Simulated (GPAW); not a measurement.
# Energy-loss spectra of CaS (Oldhamite) at finite momentum

What would EELS show for CaS (Oldhamite) at finite q? The cell comes from an older database entry, whose edges can differ from later determinations, mostly by under a per cent.

Program: GPAW 26.7.0. Level of theory: DFT, LDA, plane-wave PAW (GPAW data sets), scalar-relativistic, linear-response TDDFT with the ALDA kernel, finite momentum transfer. Results are calculated unless marked as measured.

The database entry behind the starting cell differs from later determinations by our own check (0.1 to 0.3 % short, probably kX units), so it need not match the best structure at ambient conditions.

## 1. Set-up

Symmetry: Fm-3m, No. 225, cubic system. Conventional cell: a = 5.686 Å, b = 5.686 Å, c = 5.686 Å, α = 90.00°, β = 90.00°, γ = 90.00°. Nearest to Ca lie 6 S at 2.84 Å. Nearest to S lie 6 Ca at 2.84 Å. Farther neighbours and most contacts between anions are not listed.

Structure file:

```
Ca S
1.0
     0.00000    2.84300    2.84300
     2.84300    0.00000    2.84300
     2.84300    2.84300    0.00000
Ca S
1 1
Direct
  0.00000 0.00000 0.00000
  0.50000 0.50000 0.50000
```

## 2. Ground state

First the ground state: is it a metal or has it a gap?

This step: DFT, LDA, plane-wave PAW (GPAW data sets), scalar-relativistic, ground state (GPAW 26.7.0).

Contents of gs.py:

```python
from ase import Atoms
from ase.dft.bandgap import bandgap
from gpaw import GPAW, PW, FermiDirac

atoms = Atoms(['Ca', 'S'],
              cell=[[0.000000000000, 2.843000000000, 2.843000000000],
                    [2.843000000000, 0.000000000000, 2.843000000000],
                    [2.843000000000, 2.843000000000, 0.000000000000]],
              scaled_positions=[[0.000000000000, 0.000000000000, 0.000000000000],
                                [0.500000000000, 0.500000000000, 0.500000000000]],
              pbc=[True, True, True])
atoms.calc = GPAW(mode=PW(400), xc='LDA', kpts={'size': (7, 7, 7), 'gamma': True},
                  occupations=FermiDirac(0.05), maxiter=150, txt='gs.txt')
print('energy (eV)', atoms.get_potential_energy())
print('Fermi level (eV)', atoms.calc.get_fermi_level())
print('valence electrons', atoms.calc.get_number_of_electrons())
print('gap (eV)', bandgap(atoms.calc, output=None)[0])
print('direct gap (eV)', bandgap(atoms.calc, direct=True, output=None)[0])
atoms.calc.write('gs.gpw')
```

Launch:

```sh
> OMP_NUM_THREADS=1 python gs.py
```

Numbers of over 12 decimals in the logs are rounded to 6 here.

Output:

```text
__  _  _
 | _ |_)|_||  |
 |__||  | ||/\| - 26.7.0

Versions:
  Python: 3.12.14
  ASE:    3.29.0
  Numpy:  2.5.5
  Scipy:  1.18.1
  Libxc:  7.0.0

Input parameters:
  mode=PW(ecut=400.0),
  kpts=MonkhorstPack(size=(7, 7, 7), gamma=True),
  maxiter=150,
  occupations=Occupations(name='fermi-dirac', width=0.05, fixmagmom=False),
  xc=XC(name='LDA')

Diagonalizing LCAO Hamiltonian
Converting LCAO to pw mode

[...]
|          7 |         4.006 |     2.000 |
|          8 |         7.910 |     0.000 |

Gap: 2.692 eV
Transition (v -> c):
  (s=0, k=0, n=7, [0.00, 0.00, 0.00]) -> (s=0, k=15, n=8, [0.43, 0.43, -0.14])
Direct/indirect transitions are different
Direct gap: 3.608 eV
Transition at: (s=0, k=15, n=7, [0.43, 0.43, -0.14])

--- standard output ---
energy (eV) -11.471653
Fermi level (eV) 5.546683
valence electrons 16.0
gap (eV) 2.692468
direct gap (eV) 3.607595
[key lines of the parts left out:]
Converged in 9 steps
Free energy:     -11.471653
dipole moment: (-18.824398, -18.824398, -18.824398)  # |e|*Ang
```

Run time: 3.5 s. Hardware: 1 thread of Arm Neoverse V1, shared host; peak memory 0.15 GiB.

This step gave:

- energy: -11.47 eV
- Fermi energy: 5.547 eV
- gap on the k-mesh: 2.692 eV
- direct gap on the mesh: 3.608 eV
- electrons: 16

There is a gap, 2.69 eV on this mesh (points off the mesh can give less).

## 3. Bands for the response

At the fixed density, many empty bands are solved on the mesh of the response, since the spectrum sums over them.

This step: DFT, LDA, plane-wave PAW (GPAW data sets), scalar-relativistic, bands at fixed density (GPAW 26.7.0).

Contents of nscf.py:

```python
from ase.dft.bandgap import bandgap
from gpaw import GPAW, FermiDirac

calc = GPAW('gs.gpw').fixed_density(kpts={'size': (16, 16, 16), 'gamma': True}, nbands=38, convergence={'bands': 32},
                                    occupations=FermiDirac(0.001), txt='nscf.txt')
print('gap (eV)', bandgap(calc, output=None)[0])
print('direct gap (eV)', bandgap(calc, direct=True, output=None)[0])
print('top band over the Fermi level (eV)', min(calc.get_eigenvalues(kpt=k)[31] for k in range(len(calc.get_ibz_k_points()))) - calc.get_fermi_level())
calc.write('full.gpw', mode='all')
```

Launch:

```sh
> OMP_NUM_THREADS=1 python nscf.py
```

Output:

```text
Diagonalizing LCAO Hamiltonian
Converting LCAO to pw mode
convergence criteria:
- Maximum integral of absolute [eigenst]ate change: 4e-08 eV^2 / valence electron
maximum number of iterations: 150

SCF iterations
|iter     |      energy | eigst |  dens |
|iter:   1||             | +3.47 |       |
|iter:   2||             | +1.81 |       |
|iter:   3||             | +0.20 |       |
[...]
|iter:  10||             | -6.54 |       |
|iter:  11||             | -7.20 |       |
|iter:  12||             | -7.74c|       |
SCF steps: 12
  __  _  _
 | _ |_)|_||  |
 |__||  | ||/\| - 26.7.0

Versions:
  Python: 3.12.14
  ASE:    3.29.0
  Numpy:  2.5.5
  Scipy:  1.18.1
  Libxc:  7.0.0

Input parameters:
  mode=PW(ecut=400.0),
  convergence={'bands': 32},
  gpts=array([20, 20, 20]),
  kpts=MonkhorstPack(size=(16, 16, 16), gamma=True),
  maxiter=150,
  nbands=38,
  occupations=Occupations(name='fermi-dirac', width=0.001, fixmagmom=False),
  parallel={},
  xc=XC(name='LDA')

--- standard output ---
gap (eV) 2.163809
direct gap (eV) 2.990098
top band over the Fermi level (eV) 25.459759
```

The job ended after 79 s (1 thread; peak memory 0.24 GiB).

Numbers from this step:

| Quantity | Value |
| --- | --- |
| gap on the k-mesh | 2.164 eV |
| direct gap on the mesh | 2.990 eV |

## 4. Loss with ALDA

The adiabatic LDA kernel adds short-range exchange and correlation to the response; in crystals it binds no excitons.

This step: DFT, LDA, plane-wave PAW (GPAW data sets), scalar-relativistic, linear-response TDDFT with the ALDA kernel, finite momentum transfer (GPAW 26.7.0).

Contents of eels.py:

```python
import numpy as np
from gpaw.response.df import DielectricFunction

df = DielectricFunction('full.gpw', frequencies={'type': 'nonlinear', 'domega0': 0.03, 'omega2': 8},
                        ecut=30,
                        eta=0.15,
                        nbands=32,
                        txt='df.txt')
for i, q_c in enumerate([[0.2500000000, 0.0000000000, 0.0000000000], [0.5000000000, 0.0000000000, 0.0000000000]]):
    df.get_eels_spectrum(xc='ALDA', q_c=np.array(q_c), filename=f'eels_{i}.csv')
```

Launch:

```sh
> OMP_NUM_THREADS=1 python eels.py
```

Output:

```text
Using integrator: PointIntegrator
NonLinearFrequencyDescriptor(from 0.000 to 69.634 eV, 505 points)
Nonperiodic BCs:  [False False False]
Using integrator: PointIntegrator
NonLinearFrequencyDescriptor(from 0.000 to 69.634 eV, 505 points)
Nonperiodic BCs:  [False False False]

Calculating chi0 body with:
    Ground state adapter containing:
    Number of spins: 1
    Number of kpoints: 4096
    Number of irreducible kpoints: 145
    Number of completely occupied states: 8
    Number of partially occupied states: 8

    Linear response parametrization:
    q_c: [0.25, 0.0, 0.0]
    Number of frequency points: 505
    Planewave cutoff: 30.0
    Number of bands: 32
    Number of planewaves: 18
    Broadening (eta): 0.15

Integrating chi0 body.

Symmetries of q_c:
    Direct symmetries (Uq -> q): 6
    Indirect symmetries (TUq -> q): 0
In total 6 allowed symmetries.

816 groups of equivalent kpoints. 80.078125% reduction.

Integral kind: spectral function
```

Elapsed: 33 s, on 1 thread; peak memory 0.32 GiB.

Read-outs, printed or worked out from the files:

| Property | Result |
| --- | --- |
| centre of weight of the strongest loss peak in the window | 17.35 eV |

The loss function −Im 1/ε(q,E) has structure finer than the step of the table below, so its rows give means over 1 eV, whole bins alone (the curve runs from 0 to 25.4 eV). Peaks (eV: height): q = 0.48 Å⁻¹ 13.2: 1.07, 17.7: 1.28; q = 0.96 Å⁻¹ 12.8: 0.779, 17.8: 1.35, 20.8: 1.45.

The momentum lies along (-0.58, 0.58, 0.58); shown as far as the bands summed reach, 25 eV. The loss function −Im 1/ε(q,E) by energy loss; means over each step:

```
energy loss (eV)  q = 0.48 Å⁻¹  q = 0.96 Å⁻¹
               1       0.00133       0.00102
               2       0.00304       0.00224
               3       0.00797       0.00464
               4        0.0406        0.0151
               5        0.0703        0.0380
               6         0.110        0.0972
               7         0.159         0.149
               8         0.218         0.214
               9         0.310         0.261
              10         0.507         0.316
              11         0.508         0.419
              12         0.619         0.559
              13         0.972         0.713
              14         0.850         0.504
              15         0.875         0.457
              16         0.809         0.594
              17         0.917         0.700
              18          1.25          1.24
              19          1.21          1.26
              20         0.994          1.21
              21         0.760          1.38
              22         0.728          1.28
              23         0.514         0.678
              24         0.428         0.542
```

## 5. Loss at finite momentum

At finite momentum transfer the loss function −Im 1/ε shows plasmons and single-particle transitions.

This step: DFT, LDA, plane-wave PAW (GPAW data sets), scalar-relativistic, RPA, finite momentum transfer (GPAW 26.7.0).

Contents of eels.py:

```python
import numpy as np
from gpaw.response.df import DielectricFunction

df = DielectricFunction('full.gpw', frequencies={'type': 'nonlinear', 'domega0': 0.03, 'omega2': 8},
                        ecut=30,
                        eta=0.15,
                        nbands=32,
                        txt='df.txt')
for i, q_c in enumerate([[0.0625000000, 0.0000000000, 0.0000000000], [0.1250000000, 0.0000000000, 0.0000000000], [0.1875000000, 0.0000000000, 0.0000000000], [0.3750000000, 0.0000000000, 0.0000000000], [0.5000000000, 0.0000000000, 0.0000000000]]):
    df.get_eels_spectrum(xc='RPA', q_c=np.array(q_c), filename=f'eels_{i}.csv')
```

Launch:

```sh
> OMP_NUM_THREADS=1 python eels.py
```

Output:

```text
Using integrator: PointIntegrator
NonLinearFrequencyDescriptor(from 0.000 to 69.634 eV, 505 points)
Nonperiodic BCs:  [False False False]
Using integrator: PointIntegrator
NonLinearFrequencyDescriptor(from 0.000 to 69.634 eV, 505 points)
Nonperiodic BCs:  [False False False]

Calculating chi0 body with:
    Ground state adapter containing:
    Number of spins: 1
    Number of kpoints: 4096
    Number of irreducible kpoints: 145
    Number of completely occupied states: 8
    Number of partially occupied states: 8

    Linear response parametrization:
    q_c: [0.0625, 0.0, 0.0]
    Number of frequency points: 505
    Planewave cutoff: 30.0
    Number of bands: 32
    Number of planewaves: 15
    Broadening (eta): 0.15

Integrating chi0 body.

Symmetries of q_c:
    Direct symmetries (Uq -> q): 6
    Indirect symmetries (TUq -> q): 0
In total 6 allowed symmetries.

816 groups of equivalent kpoints. 80.078125% reduction.

Integral kind: spectral function
```

The job ended after 92 s (1 thread; peak memory 0.23 GiB).

The loss function −Im 1/ε(q,E) has structure finer than the step of the table below, so its rows give means over 1 eV, whole bins alone (the curve runs from 0 to 25.4 eV). Peaks (eV: height): q = 0.12 Å⁻¹ 10.8: 0.706, 15.1: 1.38, 17.8: 1.34, 22.3: 0.683; q = 0.24 Å⁻¹ 15.0: 1.27, 17.8: 1.33, 22.4: 0.727; q = 0.36 Å⁻¹ 14.9: 1.12, 17.7: 1.24, 22.4: 0.796; q = 0.72 Å⁻¹ 13.0: 0.968, 17.9: 1.16, 22.6: 0.925; q = 0.96 Å⁻¹ 12.9: 0.705, 22.3: 1.45.

The momentum lies along (-0.58, 0.58, 0.58); shown as far as the bands summed reach, 25 eV. Table of loss function −Im 1/ε(q,E) by energy loss; means over each step:

```
energy loss (eV)  q = 0.12 Å⁻¹  q = 0.24 Å⁻¹  q = 0.36 Å⁻¹  q = 0.72 Å⁻¹  q = 0.96 Å⁻¹
               1       0.00158       0.00150       0.00140       0.00108        8.9e-4
               2       0.00389       0.00361       0.00327       0.00240       0.00195
               3        0.0186        0.0149        0.0104       0.00531       0.00400
               4        0.0586        0.0536        0.0472        0.0207        0.0129
               5        0.0935        0.0868        0.0767        0.0505        0.0312
               6         0.127         0.123         0.117        0.0837        0.0793
               7         0.157         0.157         0.156         0.140         0.124
               8         0.205         0.209         0.212         0.212         0.186
               9         0.291         0.294         0.298         0.285         0.232
              10         0.614         0.588         0.544         0.385         0.277
              11         0.656         0.612         0.557         0.455         0.374
              12         0.562         0.579         0.598         0.597         0.487
              13         0.885         0.920         0.957         0.930         0.648
              14          1.16          1.10          1.01         0.697         0.471
              15          1.23          1.15          1.03         0.614         0.396
              16         0.995         0.928         0.846         0.653         0.490
              17         0.866         0.876         0.869         0.710         0.530
              18          1.22          1.19          1.15          1.09         0.949
              19          1.08          1.09          1.10          1.06         0.991
              20         0.879         0.910         0.937          1.03          1.00
              21         0.619         0.650         0.707         0.892          1.13
              22         0.617         0.642         0.692         0.822          1.31
              23         0.555         0.587         0.640         0.767          1.08
              24         0.382         0.413         0.467         0.590         0.808
```

## 6. Summary of results

* centre of weight of the strongest loss peak in the window (loss with ALDA, q = 0.48 per Å): 17.3 eV

What this shows: At q = 0.48 Å⁻¹ the loss function has distinct maxima near 13.1 eV, 14.7 eV, 17.7 eV and 22.2 eV. Heights and fine structure depend on the k-mesh and the broadening typed. The window ends at 25 eV, and stronger loss can lie above it. Excitons are missing, and the LDA gap sets the onset of loss too low as a rule.

[Machine, clock and banner lines and Python warnings are left out of the logs.]

[Logs are printed without paths, hosts, clocks, repeated set-up lines and the standing remarks that a program may print on its own settings, such as how far it seeks lower states.]

[Hosts, paths, dates, database ids (printed as entryN), source tags and the programs' standing remarks are cut or masked in the printed files.]
